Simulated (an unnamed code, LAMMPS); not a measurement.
**What do other settings change for glassy CaAl2Si6O16 (100 atoms)?**

Density of this cell: 2.61 g/cm³. The cell holds 100 atoms: 8 Al, 4 Ca, 64 O and 24 Si. Cell: a = 10.970 Å, b = 10.970 Å, c = 10.970 Å, α = 90.0°, β = 90.0°, γ = 90.0°. 100 atoms (8 Al, 4 Ca, 64 O, 24 Si) placed at random at 2.61 g/cm³, melted at 4500 K for 20 ps at fixed volume with the Morse and Coulomb pair potential with partial charges (Pedone, Malavasi, Menziani, Cormack and Segre, J. Phys. Chem. B 110, 11780 (2006)). Quenched from 4500 K to 300 K at 10 K/ps and fixed volume, held 5 ps.

Geometry: as in the input.

Reference run: Kohn-Sham DFT, PBE, PAW (set soft_2), plane waves (unnamed code), cutoff 420 eV, Γ point, fixed occupations.

* r.m.s. force component: 1.288 eV/Å
* pressure: 4.014 GPa
* gap (highest filled to lowest empty level): 3.016 eV
* SCF cycles: 9
* time: 11 s on 8 threads of Arm Neoverse V2, shared host

**Question.** The same geometry is run again with each of these changes. How far do the results move, and how long does each run take?
- functional revPBE
- support functions high
- functional r2SCAN (500 eV)
- k-mesh 2×2×2
- charge +1 (smearing 0.025 eV, spin polarised)
- rPW86 exchange with PBE correlation+rVV10

Each row is set against the plane-wave reference (Kohn-Sham DFT, PBE, PAW (set soft_2), plane waves; r.m.s. force component 1.29 eV/Å). Energies are set beside the reference only for runs with its functional, potentials and electron count. Times are for 8 threads of Arm Neoverse V2, shared host. The reference's time includes grids, which some other runs skip.

```csv
run,"Δ force, r.m.s. (meV/Å)",share of r.m.s. force (%),Δ energy (meV/atom),Δ pressure (GPa),Δ gap (eV),cycles,time,host memory (GiB)
reference,-,-,-,-,-,9,11 s,1.7
functional revPBE,43.7,3.39,-,2.53,0.126,10,11 s,1.7
support functions high,0.581,0.0451,-5.07,0.0049,8.0e-4,20,6.8 min,11
functional r2SCAN (500 eV),124,9.60,-,-4.81,0.550,10,25 s,3.5
k-mesh 2×2×2,3.70,0.287,-0.946,0.0114,0.0089,9,96 s,12
"charge +1 (smearing 0.025 eV, spin polarised)",170,13.2,-,-,-,41,40 s,2.8
rPW86 exchange with PBE correlation+rVV10,54.5,4.23,-,-0.422,-0.245,10,17 s,2.3
```

Among the changes of functional, dispersion, potentials or spin set against this reference, functional r2SCAN (500 eV) moves the forces most, by 124 meV/Å r.m.s. (9.6 %). Among numerical settings the force difference runs from 0.58 meV/Å (support functions high) to 3.7 meV/Å (k-mesh 2×2×2). At 100 atoms the run with support functions high takes roughly 37 times the time of plane waves (whose run also made extra analyses, so the like-for-like ratio is larger), in 20 SCF cycles against 9. In energy the support functions at preset levels lie below plane waves at 420 eV. Their grid holds more waves than that cutoff, so part of the difference is likely the reference's own basis error. 

[Logs are printed without paths, hosts, clocks, repeated set-up lines and the standing remarks that a program may print on its own settings, such as how far it seeks lower states.]

[Hosts, paths, dates, database ids (printed as entryN), source tags and the programs' standing remarks are cut or masked in the printed files.]
